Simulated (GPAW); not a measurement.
# Angle-resolved view of bilayer T-SnSe2, part 2 of 4

How far below the vacuum do the levels of bilayer T-SnSe2 lie, and where along the normal do they sit? Spin–orbit coupling is left out of the bands unless a step names it.

GPAW 26.7.0; DFT, PBEsol, PAW datasets of GPAW, plane waves, scalar-relativistic.

So far, gap on the k-mesh (eV): step 2 (the crystal that the slab is cut from) 0.653.

## Step 3: Relaxation

System of this step: SnSe2. The cell holds 6 atoms: 4 Se and 2 Sn. Cell: a = 3.811 Å, b = 3.811 Å, c = 24.192 Å, α = 90.0°, β = 90.0°, γ = 120.0°. It derives from SnSe2. How the cell was made: sheets cut from a layered crystal; 2 sheets. Regions: L1, 1 atom (1 Se); L2, 1 atom (1 Sn); L3, 1 atom (1 Se); rest, 3 atoms (2 Se and 1 Sn). Vacuum lies along c.

Levels and vacuum steps follow bond lengths, so the atoms are relaxed first.

run.py reads:

```python
import json
import numpy as np
from ase import Atoms
from ase.parallel import paropen
from gpaw import GPAW, PW, FermiDirac, Mixer, MixerDif, setup_paths
from ase.constraints import FixAtoms
from ase.optimize import BFGS

setup_paths.insert(0, '.')
atoms = Atoms(['Se', 'Sn', 'Se', 'Se', 'Sn', 'Se'],
              cell=[[3.811, 0.0, 0.0], [-1.9055, 3.300423, 0.0], [0.0, 0.0, 24.191728]],
              scaled_positions=[[0.333333, 0.666667, 0.689977], [0.0, 0.0, 0.62682], [0.666667, 0.333333, 0.563664], [0.333333, 0.666667, 0.436336], [0.0, 0.0, 0.37318], [0.666667, 0.333333, 0.310023]],
              pbc=(True, True, True))
params = dict(mode=PW(420),
              xc='PBEsol',
              kpts={'size': (6, 6, 1), 'gamma': True},
              occupations=FermiDirac(0.02),
              nbands=-8,
              maxiter=200,
              txt='gs.txt',
              mixer=Mixer(0.05, 8, 80))
atoms.calc = calc = GPAW(**params)
opt = BFGS(atoms, trajectory='relax.traj', logfile='relax.log')
done = opt.run(fmax=0.03, steps=45)
atoms.get_potential_energy()
ef = calc.get_fermi_level()
nk, ns = len(calc.get_ibz_k_points()), calc.get_number_of_spins()
out = dict(free=atoms.get_potential_energy(force_consistent=True), ef=ef, nel=calc.get_number_of_electrons(), cell=atoms.cell[:], frac=atoms.get_scaled_positions(wrap=False),
           eig=[[calc.get_eigenvalues(k, s) for k in range(nk)] for s in range(ns)], forces=atoms.get_forces(apply_constraint=False), done=bool(done))
out['v'] = calc.get_electrostatic_potential().mean(axis=(0, 1))
with paropen('out.json', 'w') as f:
    json.dump(out, f, default=lambda a: a.tolist())
```

Started as:

```sh
$ gpaw-setup -f PBEsol Se > setup.log
$ gpaw-setup -f PBEsol Sn > setup.log
$ OMP_NUM_THREADS=1 mpirun -n 4 gpaw python run.py > run.log
```

Numbers of over 12 decimals in the logs are rounded to 6 here.

The log of the run:

```text
__  _  _
 | _ |_)|_||  |
 |__||  | ||/\| - 26.7.0

units:  Angstrom and eV
cores:  4
OpenMP: True

Versions:

Paths:

Git-hashes:

OMP_NUM_THREADS: 1

Environment variables:
  GPAW_CPUPY:          False
  GPAW_DEBUG:          False
  GPAW_MPI_BACKEND:    cgpaw
  GPAW_MPI_OPTIONS:    None
  GPAW_NO_C_EXTENSION: False
  GPAW_NO_GPU_MPI:     False
  GPAW_TRACE:          False
  GPAW_USE_GPUS:       False

Input parameters:
  mode=PW(ecut=420.0),
  kpts=MonkhorstPack(size=(6, 6, 1), gamma=True),
  maxiter=200,
  mixer=Pulay(name='pulay', nmaxold=8, beta=0.05, weight=80, sigma=0.015, g_ss=None),
  nbands=-8,
  occupations=Occupations(name='fermi-dirac', width=0.02, fixmagmom=False),
  xc=XC(name='PBEsol')

Diagonalizing LCAO Hamiltonian
Converting LCAO to pw mode

         Se

       Sn
             Se

         Se

       Sn

             Se

Atoms  # Å, Bohr magnetons
|   | symbol |         x |        y |         z |    initial magnetic moments |
|---|--------|-----------|----------|-----------|-----------------------------|
| 0 |     Se | -0.000002 | 2.200283 | 16.691736 | ( 0.0000,  0.0000,  0.0000) |
| 1 |     Sn |  0.000000 | 0.000000 | 15.163859 | ( 0.0000,  0.0000,  0.0000) |
| 2 |     Se |  1.905502 | 1.100140 | 13.636006 | ( 0.0000,  0.0000,  0.0000) |
| 3 |     Se | -0.000002 | 2.200283 | 10.555722 | ( 0.0000,  0.0000,  0.0000) |
| 4 |     Sn |  0.000000 | 0.000000 |  9.027869 | ( 0.0000,  0.0000,  0.0000) |
| 5 |     Se |  1.905502 | 1.100140 |  7.499992 | ( 0.0000,  0.0000,  0.0000) |

Unit cell  # Å
| periodic |         x |        y |         z |   lengths |     angles |
|----------|-----------|----------|-----------|-----------|------------|
|      yes |  3.811000 | 0.000000 |  0.000000 |  3.811000 |  90.000000 |
|      yes | -1.905500 | 3.300423 |  0.000000 |  3.811000 |  90.000000 |
|      yes |  0.000000 | 0.000000 | 24.191728 | 24.191728 | 119.999999 |

Number of symmetries: 2
Symmetry operations  # r_c * U_cc + t_c -> r_c
|   | kind |            matrix            |
|---|------|------------------------------|
| 0 |  E   |  1, 0, 0,  0, 1, 0,  0, 0, 1 |
| 1 |  i   | -1, 0, 0,  0,-1, 0,  0, 0,-1 |

BZ-sampling:
  Number of BZ points: 36
  Number of IBZ points: 20

  Monkhorst-Pack size: [6, 6, 1]
  Monkhorst-Pack shift: [0.083333, 0.083333, 0.0]

K-points  # in reciprocal-cell coordinates
|     |                                coordinates |     weight |
|-----|--------------------------------------------|------------|
|   0 | (  0.00000000,   0.00000000,   0.00000000) | 0.02777778 |
|   1 | (  0.00000000,   0.16666667,   0.00000000) | 0.05555556 |
|   2 | (  0.00000000,   0.33333333,   0.00000000) | 0.05555556 |
|   3 | (  0.00000000,   0.50000000,   0.00000000) | 0.02777778 |
|   4 | (  0.16666667,  -0.33333333,   0.00000000) | 0.05555556 |
|   5 | (  0.16666667,  -0.16666667,   0.00000000) | 0.05555556 |
|   6 | (  0.16666667,   0.00000000,   0.00000000) | 0.05555556 |
|   7 | (  0.16666667,   0.16666667,   0.00000000) | 0.05555556 |
|   8 | (  0.16666667,   0.33333333,   0.00000000) | 0.05555556 |
|   9 | (  0.16666667,   0.50000000,   0.00000000) | 0.05555556 |
| ... |                                            |            |
|  19 | (  0.50000000,   0.50000000,   0.00000000) | 0.02777778 |

Plane wave coefficients: 5995
Cutoff: 420.0 eV

Spin-components: 1 (collinear spins)
Bands:           34
Projectors:      32
Spin-degeneracy: 2
Datatype:        complex128

  Storage: CPU
  Wave functions: 64_594_560 bytes (16_148_640 per core)
  Projectors: 49_395_840 bytes (12_348_960 per core)

Parallelization:
  kpt:    4
  domain: 1
  band:   1

Density:
  Valence electrons: 52.0
  Components: 1
  Grid points: [ 20  20 120]
  Charge: 0.0  # |e|

Potential:
  Grid points: [ 20  20 120]

species:
  Se:
    name:    Selenium
    Z:       34.0
    valence: 6
    core:    28
    charge:  0.0  # [|e|]
    compensation charges:
      type: gauss
      rc: 0.27  # [Å]
      lmax: 2
    cutoffs:
      filter: 1.77  # [Å]
      core: 2.67  # [Å]
    projectors
    | kind |    occ | energy [eV] | rcut [Å] |
    |------|--------|-------------|----------|
    |   4s |  2.000 |     -17.281 |    0.847 |
    |   4p |  4.000 |      -6.511 |    1.005 |
    |    s |        |       9.930 |    0.847 |
    |    p |        |      20.700 |    1.005 |
    |    d |        |       0.000 |    0.847 |

    Using partial waves for Se as LCAO basis

  Sn:
    name:    Tin
    Z:       50.0
    valence: 14
    core:    36
    charge:  0.0  # [|e|]
    compensation charges:
      type: gauss
      rc: 0.38  # [Å]
      lmax: 2
    cutoffs:
      filter: 2.23  # [Å]
      core: 2.35  # [Å]
    projectors
    | kind |    occ | energy [eV] | rcut [Å] |
    |------|--------|-------------|----------|
    |   5s |  2.000 |     -10.584 |    1.201 |
    |   5p |  2.000 |      -3.711 |    1.270 |
    |   4d | 10.000 |     -25.798 |    1.185 |
    |    s |        |      16.628 |    1.201 |
    |    p |        |      23.501 |    1.270 |
    |    d |        |       1.413 |    1.185 |

    Using partial waves for Sn as LCAO basis

Reference energy: -600105.133111  # eV

eigensolver:
  PPCG
  Converge bands: occupied
  niter=2

density mixing:
  Pulay-Mixer
  Linear mixing parameters: 0.05
  Old densities: 8
  Fourier metric: weight=80, sigma=0.015

occupation numbers:
  Fermi-Dirac:
    width: 0.0200  # eV

poisson solver:
  ecut: 3360.0  # eV

xc functional:
  name: PBEsol with 2 nearest neighbor stencil

Initialization done in: 3.733 s

convergence criteria:
- Maximum [total energy] change in last 3 cyles: 0.0005 eV / valence electron
- Maximum integral of absolute [dens]ity change: 0.0001 electrons / valence electron
- Maximum integral of absolute [eigenst]ate change: 4e-08 eV^2 / valence electron
maximum number of iterations: 200

SCF iterations
|iter     |     time |      energy | eigst |  dens |
|---------|----------|-------------|-------|-------|
|iter:   1|       0s |  -26.510823 | +0.09 |       |
|iter:   2|       1s |  -26.432216 | -1.92 | -1.23 |
|iter:   3|       3s |  -26.129383 | -2.21 | -1.28 |
|iter:   4|       4s |  -26.136373 | -1.97 | -1.45 |
|iter:   5|       5s |  -26.045488 | -2.67 | -1.69 |
|iter:   6|       6s |  -26.049216 | -3.63 | -2.00 |
|iter:   7|       7s |  -26.041898c| -3.61 | -2.29 |
|iter:   8|       9s |  -26.041978c| -4.59 | -2.90 |
|iter:   9|      10s |  -26.041961c| -5.49 | -3.11 |
|iter:  10|      11s |  -26.041947c| -5.70 | -3.19 |
|iter:  11|      12s |  -26.041952c| -6.42 | -3.73 |
|iter:  12|      14s |  -26.041959c| -6.26 | -3.75 |
[...]
(s=0, k=5, n=25, [0.17, -0.17, 0.00]) -> (s=0, k=16, n=26, [0.50, 0.00, 0.00])
Direct/indirect transitions are different
Direct gap: 1.096 eV
Transition at: (s=0, k=3, n=25, [0.00, 0.50, 0.00])

Forces  # eV/Ang
|        x |        y |        z |
|----------|----------|----------|
|  0.00001 | -0.00000 |  0.53963 |  # Se   0
|  0.00000 | -0.00000 |  0.02175 |  # Sn   1
| -0.00001 |  0.00001 | -0.57464 |  # Se   2
|  0.00001 | -0.00001 |  0.57464 |  # Se   3
| -0.00000 |  0.00000 | -0.02175 |  # Sn   4
| -0.00001 |  0.00000 | -0.53963 |  # Se   5

Force computation time: 0.177  # s

         Se

       Sn
             Se

         Se

       Sn

             Se

Atoms  # Å, Bohr magnetons
|   | symbol |         x |         y |         z |    initial magnetic moments |
|---|--------|-----------|-----------|-----------|-----------------------------|
| 0 |     Se | -0.000002 |  2.200283 | 16.699445 | ( 0.0000,  0.0000,  0.0000) |
| 1 |     Sn |  0.000000 | -0.000000 | 15.164170 | ( 0.0000,  0.0000,  0.0000) |
| 2 |     Se |  1.905502 |  1.100140 | 13.627797 | ( 0.0000,  0.0000,  0.0000) |
| 3 |     Se | -0.000002 |  2.200283 | 10.563931 | ( 0.0000,  0.0000,  0.0000) |
| 4 |     Sn | -0.000000 |  0.000000 |  9.027558 | ( 0.0000,  0.0000,  0.0000) |
| 5 |     Se |  1.905502 |  1.100140 |  7.492283 | ( 0.0000,  0.0000,  0.0000) |

Unit cell  # Å
| periodic |         x |        y |         z |   lengths |     angles |
|----------|-----------|----------|-----------|-----------|------------|
|      yes |  3.811000 | 0.000000 |  0.000000 |  3.811000 |  90.000000 |
|      yes | -1.905500 | 3.300423 |  0.000000 |  3.811000 |  90.000000 |
|      yes |  0.000000 | 0.000000 | 24.191728 | 24.191728 | 119.999999 |

Initialization done in: 0.306 s

convergence criteria:
- Maximum [total energy] change in last 3 cyles: 0.0005 eV / valence electron
- Maximum integral of absolute [dens]ity change: 0.0001 electrons / valence electron
- Maximum integral of absolute [eigenst]ate change: 4e-08 eV^2 / valence electron
maximum number of iterations: 200

SCF iterations
|iter     |     time |      energy | eigst |  dens |
|---------|----------|-------------|-------|-------|
|iter:   1|      17s |  -26.068152 | -3.37 |       |
|iter:   2|      18s |  -26.063120 | -4.25 | -2.48 |
|iter:   3|      20s |  -26.060056c| -3.82 | -2.71 |
|iter:   4|      21s |  -26.058751c| -4.58 | -2.96 |
|iter:   5|      22s |  -26.058662c| -5.65 | -3.24 |
|iter:   6|      23s |  -26.058368c| -5.39 | -3.31 |
|iter:   7|      25s |  -26.058355c| -6.48 | -3.58 |
|iter:   8|      26s |  -26.058348c| -6.67 | -3.79 |
|iter:   9|      27s |  -26.058347c| -7.57c| -4.16c|

Converged in 9 steps
SCF loop duration: 10.850 s (1.206 s/step)
Energy contributions relative to reference atoms: (reference = -600105.133111)

Energy contributions:
  Kinetic:          52.296045
  Coulomb:         -47.485844
  Zero:             -0.267305
  External:          0.000000
  Xc:              -30.601243
  Entropy:          -0.000000
  Spinorbit:         0.000000
  ----------------------------
  Free energy:     -26.058347
  Extrapolated:    -26.058347

dipole moment: (0.000148, 0.000257, 0.001881)  # |e|*Ang

Fermi level: -0.086
Eigenvalues  # (at kpt = [0.000, 0.000, 0.000])
| band index |      eig [eV] | occ [0-2] |
|------------|---------------|-----------|
[...]
|        ... |               |           |
[...]
Gap: 0.803 eV
Transition (v -> c):
  (s=0, k=5, n=25, [0.17, -0.17, 0.00]) -> (s=0, k=16, n=26, [0.50, 0.00, 0.00])
Direct/indirect transitions are different
Direct gap: 1.073 eV
Transition at: (s=0, k=3, n=25, [0.00, 0.50, 0.00])

Forces  # eV/Ang
|        x |        y |        z |
|----------|----------|----------|
|  0.00001 | -0.00000 |  0.46170 |  # Se   0
|  0.00000 | -0.00000 |  0.01396 |  # Sn   1
| -0.00001 |  0.00000 | -0.48678 |  # Se   2
|  0.00001 | -0.00000 |  0.48678 |  # Se   3
| -0.00000 |  0.00000 | -0.01396 |  # Sn   4
| -0.00001 |  0.00000 | -0.46170 |  # Se   5

Force computation time: 0.183  # s

         Se

       Sn
             Se

         Se

       Sn

             Se

Atoms  # Å, Bohr magnetons
|   | symbol |         x |         y |         z |    initial magnetic moments |
|---|--------|-----------|-----------|-----------|-----------------------------|
| 0 |     Se | -0.000001 |  2.200283 | 16.743706 | ( 0.0000,  0.0000,  0.0000) |
| 1 |     Sn |  0.000000 | -0.000000 | 15.165508 | ( 0.0000,  0.0000,  0.0000) |
| 2 |     Se |  1.905501 |  1.100140 | 13.581131 | ( 0.0000,  0.0000,  0.0000) |
| 3 |     Se | -0.000001 |  2.200283 | 10.610597 | ( 0.0000,  0.0000,  0.0000) |
| 4 |     Sn | -0.000000 |  0.000000 |  9.026220 | ( 0.0000,  0.0000,  0.0000) |
| 5 |     Se |  1.905501 |  1.100140 |  7.448022 | ( 0.0000,  0.0000,  0.0000) |

Unit cell  # Å
| periodic |         x |        y |         z |   lengths |     angles |
|----------|-----------|----------|-----------|-----------|------------|
|      yes |  3.811000 | 0.000000 |  0.000000 |  3.811000 |  90.000000 |
|      yes | -1.905500 | 3.300423 |  0.000000 |  3.811000 |  90.000000 |
|      yes |  0.000000 | 0.000000 | 24.191728 | 24.191728 | 119.999999 |

Initialization done in: 0.311 s

convergence criteria:
- Maximum [total energy] change in last 3 cyles: 0.0005 eV / valence electron
- Maximum integral of absolute [dens]ity change: 0.0001 electrons / valence electron
- Maximum integral of absolute [eigenst]ate change: 4e-08 eV^2 / valence electron
maximum number of iterations: 200

SCF iterations
|iter     |     time |      energy | eigst |  dens |
|---------|----------|-------------|-------|-------|
|iter:   1|      29s |  -26.452792 | -1.84 |       |
|iter:   2|      30s |  -26.263779 | -2.69 | -1.69 |
|iter:   3|      31s |  -26.163414 | -2.36 | -1.94 |
|iter:   4|      32s |  -26.115586 | -2.93 | -2.18 |
|iter:   5|      33s |  -26.115174 | -4.95 | -2.37 |
|iter:   6|      35s |  -26.103645c| -3.56 | -2.41 |
|iter:   7|      36s |  -26.103494c| -5.33 | -2.68 |
|iter:   8|      37s |  -26.102525c| -4.54 | -2.71 |
|iter:   9|      38s |  -26.102517c| -6.42 | -3.38 |
|iter:  10|      39s |  -26.102484c| -6.19 | -3.39 |
|iter:  11|      41s |  -26.102483c| -7.14 | -4.07c|
|iter:  12|      42s |  -26.102483c| -8.30c| -4.22c|

Converged in 12 steps
SCF loop duration: 14.135 s (1.178 s/step)
Energy contributions relative to reference atoms: (reference = -600105.133111)

Energy contributions:
  Kinetic:          44.275579
  Coulomb:         -40.916998
  Zero:             -0.255569
  External:          0.000000
  Xc:              -29.205495
  Entropy:          -0.000000
  Spinorbit:         0.000000
  ----------------------------
  Free energy:     -26.102483
  Extrapolated:    -26.102483

dipole moment: (0.000099, 0.000171, 0.001251)  # |e|*Ang

Fermi level: -0.076
Eigenvalues  # (at kpt = [0.000, 0.000, 0.000])
| band index |      eig [eV] | occ [0-2] |
|------------|---------------|-----------|
[...]
|        ... |               |           |
[...]
|         26 |         0.911 |     0.000 |
|         27 |         1.719 |     0.000 |
|         28 |         2.552 |     0.000 |
|         29 |         2.631 |     0.000 |
|         30 |         4.052 |     0.000 |
|         31 |         4.052 |     0.000 |
|         32 |         4.207 |     0.000 |
|         33 |         4.207 |     0.000 |

Gap: 0.642 eV
Transition (v -> c):
  (s=0, k=5, n=25, [0.17, -0.17, 0.00]) -> (s=0, k=16, n=26, [0.50, 0.00, 0.00])
Direct/indirect transitions are different
Direct gap: 0.938 eV
Transition at: (s=0, k=3, n=25, [0.00, 0.50, 0.00])

Forces  # eV/Ang
|        x |        y |        z |
|----------|----------|----------|
|  0.00000 | -0.00000 |  0.01907 |  # Se   0
| -0.00000 |  0.00000 | -0.01624 |  # Sn   1
| -0.00000 |  0.00000 | -0.01418 |  # Se   2
|  0.00000 | -0.00000 |  0.01418 |  # Se   3
|  0.00000 | -0.00000 |  0.01624 |  # Sn   4
| -0.00000 |  0.00000 | -0.01907 |  # Se   5

Force computation time: 0.179  # s
```

Run time: 49 s. Hardware: 4 MPI ranks of Intel Xeon Platinum 8488C (Sapphire Rapids), shared host; 3.2 min of CPU time.

Step by step:

| step | energy less that of the first step (eV) | largest force (eV/Å) |
| --- | --- | --- |
| 1 | 0.0000 | 0.5746 |
| 2 | -0.0164 | 0.4868 |
| 3 | -0.0605 | 0.0191 |

The atoms that moved most (Å):

| atom | dx | dy | dz | length |
| --- | --- | --- | --- | --- |
| Se3 | 0.000 | 0.000 | -0.055 | 0.055 |
| Se4 | 0.000 | 0.000 | 0.055 | 0.055 |
| Se1 | 0.000 | 0.000 | 0.052 | 0.052 |
| Se6 | 0.000 | 0.000 | -0.052 | 0.052 |

Final coordinates:

```xyz
6
Lattice="3.8110 0.0000 0.0000 -1.9055 3.3004 0.0000 0.0000 0.0000 24.1917" Properties=species:S:1:pos:R:3
Se    0.0000    2.2003   16.7437
Sn    0.0000    0.0000   15.1655
Se    1.9055    1.1001   13.5811
Se    0.0000    2.2003   10.6106
Sn    0.0000    0.0000    9.0262
Se    1.9055    1.1001    7.4480
```

This step gave:

```
free energy                                                         : -26.10 eV
Fermi energy                                                        : -0.07639 eV
gap on the k-mesh                                                   : 0.6424 eV
ionisation potential, upper face                                    : 5.959 eV
upper vacuum level less the lowest empty level (Kohn–Sham affinity) : 5.317 eV
ionisation potential, lower face                                    : 5.959 eV
```

The relaxation ends 10 meV an atom lower, with a reported largest force of 0.019 eV/Å.

(Continued in part 3 of 4.)

[Logs are printed without paths, hosts, clocks, repeated set-up lines and the standing remarks that a program may print on its own settings, such as how far it seeks lower states.]

[Hosts, paths, dates, database ids (printed as entryN), source tags and the programs' standing remarks are cut or masked in the printed files.]

[Maps of the electrostatic potential energy from the unnamed code leave out the sawtooth potential of an applied field or a dipole correction, so their vacuum need not be flat; work functions include it.]
